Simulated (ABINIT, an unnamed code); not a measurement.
## AlCl3 (C2/m): bands and cutoff in G0W0 with ABINIT

Aim: raise bands and screening cutoff together for AlCl3 (C2/m) and follow gap and time.

Calculated with ABINIT 10.8.3; PBEsol and many-body steps on it, plane waves.

### Step 1. Starting point

Symmetry: C2/m, No. 12, monoclinic system. Conventional cell: a = 5.914 Å, b = 10.234 Å, c = 6.148 Å, α = 90.00°, β = 108.25°, γ = 90.00°. Al has 6 Cl at 2.31 Å nearest. Cl has 2 Al at 2.31 Å nearest. Nearest to Cl lie 2 Al at 2.31 Å. Farther neighbours and most contacts between anions are not listed.

The cell and positions come from the Crystallography Open Database and are kept as given unless a step says otherwise.

### Step 2. Empty states on the mesh, 2×2×2 mesh, 605 bands

This step: ABINIT 10.8.3; DFT, PBEsol, plane waves, norm-conserving pseudopotentials.

The sums over transitions need many empty states on a uniform mesh; this step solves for them.

Input file run.abi:

```
acell 3*1.0 Angstrom
rprim 
  2.957000000000 -5.117000000000 0.000000000000
  2.957000000000 5.117000000000 0.000000000000
  -1.925331082300 0.000000000000 5.838750227900
ntypat 2
znucl 13 17
natom 8
typat 1 1 2 2 2 2 2 2
xred 
  0.833800000000 0.166200000000 0.000000000000
  0.166200000000 0.833800000000 0.000000000000
  0.069510000000 0.426890000000 0.775200000000
  0.573110000000 0.930490000000 0.224800000000
  0.930490000000 0.573110000000 0.224800000000
  0.426890000000 0.069510000000 0.775200000000
  0.214700000000 0.214700000000 0.226300000000
  0.785300000000 0.785300000000 0.773700000000
pp_dirpath "pseudos"
pseudos "Al.upf, Cl.upf"
ecut 25
ngkpt 2 2 2
nshiftk 1
shiftk 0 0 0
kptopt 1
chksymbreak 0
iscf -2
irdden 1
istwfk *1
nband 605
nbdbuf 54
tolwfr 1e-09
nstep 60
prtvol 0
indata_prefix "in"
outdata_prefix "out"
tmpdata_prefix "tmp"
```

Command:

```
$ OMP_NUM_THREADS=1 mpirun -n 4 abinit run.abi > log
```

Numbers of over 12 decimals in the logs are rounded to 6 here.

Log:

```text
.Version 10.8.3 of ABINIT. v10.8.2 released Aug 2026.

 Symmetries : space group C2/m (# 12); Bravais mC (1-face-center monocl.)
[... echo of the input left out ...]
== DATASET  1 ==================================================================
-   mpi_nproc: 4, omp_nthreads: 1 (-1 if OMP is not activated)

--- !DatasetInfo
iteration_state: {dtset: 1, }
dimensions: {natom: 8, nkpt: 6, mband: 605, nsppol: 1, nspinor: 1, nspden: 1, mpw: 7136, }
cutoff_energies: {ecut:  25.0, pawecutdg:  -1.0, }
[...]
4.36734    4.36773    4.37825    4.38589    4.39011    4.39169    4.39527    4.40623
   4.40936    4.41142    4.41536    4.42161    4.42611    4.42899    4.43395    4.44016
   4.45353    4.45596    4.46974    4.47073    4.47500
 prteigrs : prtvol=0 or 1, do not print more k-points.

== END DATASET(S) ==============================================================
================================================================================

 -outvars: echo values of variables after computation  --------
            nband         605
             nkpt           6
          spgroup          12
 [... the other variables as echoed above ...]

 Calculation completed.
```

The job ended after 15 min (4 MPI ranks of Arm Neoverse V1, shared host; peak memory 0.83 GiB).

This step gave:

| Property | Result |
| --- | --- |
| gap | 5.152 eV |
| k of the valence top | 0.5, 0.5, 0 |
| k of the conduction bottom | 0.5, 0, 0.5 |
| least direct gap | 5.229 eV |
| k points computed | 6 |
| lowest point of the top converged band, above the valence top | 113.2181 eV |

On this mesh the gap is 5.152 eV.

The density comes from a self-consistent run that is not shown.

### Step 3. Screening, 2×2×2 mesh, 89 bands, screening to 76.2 eV

The RPA dielectric matrix is built and inverted for each q.

This step: RPA screening on PBEsol, plane waves, norm-conserving pseudopotentials.

Changes to run.abi since step 2:

```diff
@@ -26,10 +26,11 @@
 chksymbreak 0
-iscf -2
-irdden 1
 istwfk *1
-nband 605
-nbdbuf 54
-tolwfr 1e-09
-nstep 60
-prtvol 0
+occopt 1
+irdwfk 1
+optdriver 3
+nband 89
+ecuteps 2.8
+inclvkb 2
+awtr 1
+symchi 1
 indata_prefix "in"
```

Log:

```text
.Version 10.8.3 of ABINIT. v10.8.2 released Aug 2026.

 Symmetries : space group C2/m (# 12); Bravais mC (1-face-center monocl.)
[... echo of the input left out ...]
== DATASET  1 ==================================================================
-   mpi_nproc: 4, omp_nthreads: 1 (-1 if OMP is not activated)

--- !DatasetInfo
iteration_state: {dtset: 1, }
dimensions: {natom: 8, nkpt: 6, mband: 89, nsppol: 1, nspinor: 1, nspden: 1, mpw: 7136, }
cutoff_energies: {ecut:  25.0, pawecutdg:  -1.0, }
electrons: {nelect:   4.80000000E+01, charge:   0.00000000E+00, occopt:   1.00000000E+00, tsmear:   1.00000000E-02, }

 SCREENING: Calculation of the susceptibility and dielectric matrices

 Based on a program developped by R.W. Godby, V. Olevano, G. Onida, and L. Reining.
 Incorporated in ABINIT by V. Olevano, G.-M. Rignanese, and M. Torrent.
.Using double precision arithmetic ; gwpc =  8

[... cell and pseudopotentials left out ...]
--------------------------------------------------------------------------------

 ==== K-mesh for the wavefunctions ====
 Number of points in the irreducible wedge :     6
[... list of points left out ...]
 Together with  4 symmetry operations and time-reversal symmetry
 yields     8 points in the full Brillouin Zone.

 ==== Q-mesh for the screening function ====
 Number of points in the irreducible wedge :     6
[... list of points left out ...]
 Together with  4 symmetry operations and time-reversal symmetry
 yields     8 points in the full Brillouin Zone.

 setmesh: FFT mesh size selected  =    27x   27x   36
          total number of points  =        26244

 vcoul_init : cutoff-mode = AUXILIARY_FUNCTION
 q-points for optical limit:   1
     1)      0.000010    0.000020    0.000030

- screening: taking advantage of time-reversal symmetry
- Maximum band index for partially occupied states nbvw = 24
- Remaining bands to be divided among processors   nbcw = 65
- Number of bands treated by each node ~16

 Number of electrons calculated from density =   48.0000; Expected =   48.0000
 average of density, n =  0.040256
 r_s =    1.8101
 omega_plasma =   19.3539 [eV]

 calculating chi0 at frequencies [eV] :
  1    0.000000E+00    0.000000E+00
  2    0.000000E+00    1.935395E+01

--------------------------------------------------------------------------------
  q-point number  1        q = ( 0.000000, 0.000000, 0.000000) [r.l.u.]
--------------------------------------------------------------------------------
[... chi0 elements left out ...]
 For q-point:  0.000010 0.000020 0.000030
  dielectric constant =   2.8998
  dielectric constant without local fields =   3.6581

  Average fulfillment of the sum rule on Im[epsilon] for q-point    1 :     51.18  [%]
[... wings left out ...]
  q-point number  2        q = ( 0.500000, 0.000000, 0.000000) [r.l.u.]
--------------------------------------------------------------------------------
[... chi0 elements left out ...]
  Average fulfillment of the sum rule on Im[epsilon] for q-point    2 :     59.05  [%]

 [... 4 further q-points ...]
```

Elapsed: 30 s, on 4 MPI ranks; peak memory 0.99 GiB.

This step gave:

```yaml
eps_infinity_with_local_fields_on_this_mesh_along_the_program_s_q_direction: 2.900
the_same_without_local_fields: 3.658
plasma_frequency: 19.35 eV
plane_waves_in_the_screening_matrix: 263
```

Local fields lower ε∞ by 21 %. On a Γ-centred mesh this coarse the value itself is usually too large, while a short band sum pulls it down.

### Step 4. 89 bands, 76.2 eV

The self-energy is evaluated for the states that the input lists, and the levels follow from it, in one-shot runs by the linearised quasiparticle equation.

This step: G0W0 on PBEsol, plane waves, norm-conserving pseudopotentials.

Changes to run.abi since step 3:

```diff
@@ -29,8 +29,19 @@
 irdwfk 1
-optdriver 3
+optdriver 4
 nband 89
+gwcalctyp 0
+ecutsigx 25
+symsigma 1
+nkptgw 3
+kptgw 
+  0.5000000000 0.5000000000 0.0000000000
+  0.5000000000 0.0000000000 0.5000000000
+  0.0000000000 0.0000000000 0.0000000000
+bdgw 
+  23 26
+  23 26
+  23 26
 ecuteps 2.8
-inclvkb 2
-awtr 1
-symchi 1
+irdscr 1
+ppmodel 1
 indata_prefix "in"
```

Log:

```text
.Version 10.8.3 of ABINIT. v10.8.2 released Aug 2026.

 Symmetries : space group C2/m (# 12); Bravais mC (1-face-center monocl.)
[... echo of the input left out ...]
== DATASET  1 ==================================================================
-   mpi_nproc: 4, omp_nthreads: 1 (-1 if OMP is not activated)

--- !DatasetInfo
iteration_state: {dtset: 1, }
dimensions: {natom: 8, nkpt: 6, mband: 89, nsppol: 1, nspinor: 1, nspden: 1, mpw: 7136, }
cutoff_energies: {ecut:  25.0, pawecutdg:  -1.0, }
electrons: {nelect:   4.80000000E+01, charge:   0.00000000E+00, occopt:   1.00000000E+00, tsmear:   1.00000000E-02, }

 SIGMA: Calculation of the GW corrections

 Based on a program developped by R.W. Godby, V. Olevano, G. Onida, and L. Reining.
 Incorporated in ABINIT by V. Olevano, G.-M. Rignanese, and M. Torrent.
.Using double precision arithmetic ; gwpc =  8

[... cell and pseudopotentials left out ...]
--------------------------------------------------------------------------------

 ==== K-mesh for the wavefunctions ====
 Number of points in the irreducible wedge :     6
[... list of points left out ...]
 Together with  4 symmetry operations and time-reversal symmetry
 yields     8 points in the full Brillouin Zone.

 ==== Q-mesh for screening function ====
 Number of points in the irreducible wedge :     6
[... list of points left out ...]
 Together with  4 symmetry operations and time-reversal symmetry
 yields     8 points in the full Brillouin Zone.

 vcoul_init : cutoff-mode = AUXILIARY_FUNCTION
 q-points for optical limit:   1
     1)      0.000010    0.000020    0.000030
 setmesh: FFT mesh size selected  =    45x   45x   50
          total number of points  =       101250

 Number of electrons calculated from density =   48.0000; Expected =   48.0000
 average of density, n =  0.040256
 r_s =    1.8101
 omega_plasma =   19.3539 [eV]

 === KS Band Gaps ===
  >>>> For spin  1
   Minimum direct gap =   5.2294 [eV], located at k-point      :   0.5000  0.5000  0.0000
   Fundamental gap    =   5.1514 [eV], Top of valence bands at :   0.5000  0.5000  0.0000
                                       Bottom of conduction at :   0.5000  0.0000  0.5000
 SIGMA fundamental parameters:
 PLASMON POLE MODEL  1
 number of plane-waves for SigmaX                 7133
 number of plane-waves for SigmaC and W            263
 number of plane-waves for wavefunctions          7133
 number of bands                                    89
 number of independent spin polarizations            1
 number of spinorial components                      1
 number of k-points in IBZ                           6
 number of q-points in IBZ                           6
 number of symmetry operations                       4
 number of k-points in BZ                            8
 number of q-points in BZ                            8
 number of frequencies for dSigma/dE                 9
 frequency step for dSigma/dE [eV]                0.25
 number of omega for Sigma on real axis              0
 max omega for Sigma on real axis  [eV]           0.00
 zcut for avoiding poles [eV]                     0.10

 EPSILON^-1 parameters (SCR file):
 dimension of the eps^-1 matrix on file            263
 dimension of the eps^-1 matrix used               263
 number of plane-waves for wavefunctions          7133
 number of bands                                    89
 number of q-points in IBZ                           6
 number of frequencies                               2
 number of real frequencies                          1
 number of imag frequencies                          1

 matrix elements of self-energy operator (all in [eV])

 Perturbative Calculation

--- !SelfEnergy_ee
iteration_state: {dtset: 1, }
kpoint     : [   0.500,    0.500,    0.000, ]
spin       : 1
KS_gap     :    5.229
QP_gap     :    8.004
Delta_QP_KS:    2.774
data: !SigmaeeData |
     Band     E0 <VxcDFT>   SigX SigC(E0)      Z dSigC/dE  Sig(E)    E-E0       E
       23   0.539 -14.505 -18.603   2.909   0.815  -0.227 -15.474  -0.970  -0.431
       24   0.897 -14.768 -18.800   2.913   0.816  -0.226 -15.681  -0.913  -0.016
       25   6.126 -10.787  -6.132  -2.459   0.847  -0.180  -8.926   1.861   7.987
       26   6.995 -11.841  -6.774  -2.631   0.840  -0.190  -9.795   2.046   9.041

--- !SelfEnergy_ee
iteration_state: {dtset: 1, }
kpoint     : [   0.500,    0.000,    0.500, ]
spin       : 1
KS_gap     :    5.340
QP_gap     :    8.133
Delta_QP_KS:    2.793
data: !SigmaeeData |
     Band     E0 <VxcDFT>   SigX SigC(E0)      Z dSigC/dE  Sig(E)    E-E0       E
       23   0.539 -14.343 -18.529   2.961   0.814  -0.228 -15.341  -0.998  -0.458
       24   0.708 -14.606 -18.668   2.906   0.816  -0.225 -15.550  -0.944  -0.235
[...]
--- !SelfEnergy_ee
iteration_state: {dtset: 1, }
kpoint     : [   0.000,    0.000,    0.000, ]
spin       : 1
KS_gap     :    5.552
QP_gap     :    8.133
Delta_QP_KS:    2.580
data: !SigmaeeData |
     Band     E0 <VxcDFT>   SigX SigC(E0)      Z dSigC/dE  Sig(E)    E-E0       E
[...]
24   0.710 -14.700 -18.689   2.870   0.816  -0.225 -15.613  -0.913  -0.203
       25   6.262 -10.660  -5.908  -2.789   0.849  -0.177  -8.993   1.667   7.930
       26   6.389 -11.203  -6.350  -2.501   0.844  -0.185  -9.217   1.986   8.375

== END DATASET(S) ==============================================================
================================================================================

 -outvars: echo values of variables after computation  --------
           etotal      0.0000000000E+00
            nband          89
             nkpt           6
          spgroup          12
 [... the other variables as echoed above ...]

 Calculation completed.
```

Elapsed: 9.8 s, on 4 MPI ranks; peak memory 0.8 GiB.

This step gave:

| Quantity | Value |
| --- | --- |
| G0W0 gap on the points computed | 7.914 eV |
| starting gap on the mesh | 5.152 eV |
| k of the valence top | 0.5, 0.5, 0 |
| k of the conduction bottom | 0.5, 0, 0.5 |
| Z at the valence top | 0.816 |
| Z at the conduction bottom | 0.848 |
| least direct G0W0 gap on the computed points | 8.003 eV |

The gap on the mesh goes from 5.15 eV to 7.91 eV, a correction of +2.76 eV.

### Step 5. Screening, 2×2×2 mesh, 239 bands, screening to 141.5 eV

This step: RPA screening on PBEsol, plane waves, norm-conserving pseudopotentials.

Changes to run.abi since step 4:

```diff
@@ -29,19 +29,8 @@
 irdwfk 1
-optdriver 4
-nband 89
-gwcalctyp 0
-ecutsigx 25
-symsigma 1
-nkptgw 3
-kptgw 
-  0.5000000000 0.5000000000 0.0000000000
-  0.5000000000 0.0000000000 0.5000000000
-  0.0000000000 0.0000000000 0.0000000000
-bdgw 
-  23 26
-  23 26
-  23 26
-ecuteps 2.8
-irdscr 1
-ppmodel 1
+optdriver 3
+nband 239
+ecuteps 5.2
+inclvkb 2
+awtr 1
+symchi 1
 indata_prefix "in"
```

Log:

```text
.Version 10.8.3 of ABINIT. v10.8.2 released Aug 2026.

 Symmetries : space group C2/m (# 12); Bravais mC (1-face-center monocl.)
[... echo of the input left out ...]
== DATASET  1 ==================================================================
-   mpi_nproc: 4, omp_nthreads: 1 (-1 if OMP is not activated)

--- !DatasetInfo
iteration_state: {dtset: 1, }
dimensions: {natom: 8, nkpt: 6, mband: 239, nsppol: 1, nspinor: 1, nspden: 1, mpw: 7136, }
cutoff_energies: {ecut:  25.0, pawecutdg:  -1.0, }
electrons: {nelect:   4.80000000E+01, charge:   0.00000000E+00, occopt:   1.00000000E+00, tsmear:   1.00000000E-02, }

 SCREENING: Calculation of the susceptibility and dielectric matrices

 Based on a program developped by R.W. Godby, V. Olevano, G. Onida, and L. Reining.
 Incorporated in ABINIT by V. Olevano, G.-M. Rignanese, and M. Torrent.
.Using double precision arithmetic ; gwpc =  8

[... cell and pseudopotentials left out ...]
--------------------------------------------------------------------------------

 ==== K-mesh for the wavefunctions ====
 Number of points in the irreducible wedge :     6
[... list of points left out ...]
 Together with  4 symmetry operations and time-reversal symmetry
 yields     8 points in the full Brillouin Zone.

 ==== Q-mesh for the screening function ====
 Number of points in the irreducible wedge :     6
[... list of points left out ...]
 Together with  4 symmetry operations and time-reversal symmetry
 yields     8 points in the full Brillouin Zone.

 setmesh: FFT mesh size selected  =    32x   32x   40
          total number of points  =        40960

 vcoul_init : cutoff-mode = AUXILIARY_FUNCTION
 q-points for optical limit:   1
     1)      0.000010    0.000020    0.000030

- screening: taking advantage of time-reversal symmetry
- Maximum band index for partially occupied states nbvw = 24
- Remaining bands to be divided among processors   nbcw = 215
- Number of bands treated by each node ~53

 Number of electrons calculated from density =   48.0000; Expected =   48.0000
 average of density, n =  0.040256
 r_s =    1.8101
 omega_plasma =   19.3539 [eV]

 calculating chi0 at frequencies [eV] :
  1    0.000000E+00    0.000000E+00
  2    0.000000E+00    1.935395E+01

--------------------------------------------------------------------------------
  q-point number  1        q = ( 0.000000, 0.000000, 0.000000) [r.l.u.]
--------------------------------------------------------------------------------
[... chi0 elements left out ...]
 For q-point:  0.000010 0.000020 0.000030
  dielectric constant =   2.9119
  dielectric constant without local fields =   3.6664

  Average fulfillment of the sum rule on Im[epsilon] for q-point    1 :     72.30  [%]
[... wings left out ...]
  q-point number  2        q = ( 0.500000, 0.000000, 0.000000) [r.l.u.]
--------------------------------------------------------------------------------
[... chi0 elements left out ...]
  Average fulfillment of the sum rule on Im[epsilon] for q-point    2 :     75.32  [%]

 [... 4 further q-points ...]
```

Wall time 2.4 min (4 MPI ranks); peak memory 1.9 GiB; 9.4 min of CPU time.

Numbers from this step:

| Item | Value |
| --- | --- |
| ε∞ with local fields, on this mesh, along the program's q direction | 2.912 |
| the same without local fields | 3.666 |
| plasma frequency | 19.35 eV |
| plane waves in the screening matrix | 667 |

(Continued in part 2 of 2.)

[Paths, hosts, dates, memory and timing lines, banners, echoed tables and standing remarks are left out of the program output.]

[Logs are printed without paths, hosts, clocks, repeated set-up lines and the standing remarks that a program may print on its own settings, such as how far it seeks lower states.]

[Runs of the session that timed out or met a known fault of the program may be left out.]

[Hosts, paths, dates, database ids (printed as entryN), source tags and the programs' standing remarks are cut or masked in the printed files.]

[G0W0 gaps are taken among the corrected bands and points alone; a level outside them can change the order at an edge.]

[Where the unnamed code stands beside ABINIT at settings called matched, ABINIT's density can come from a denser mesh and the files from another edition; pairs whose starting gaps differed by over 0.03 eV were left out, so agreement reads better than it is.]
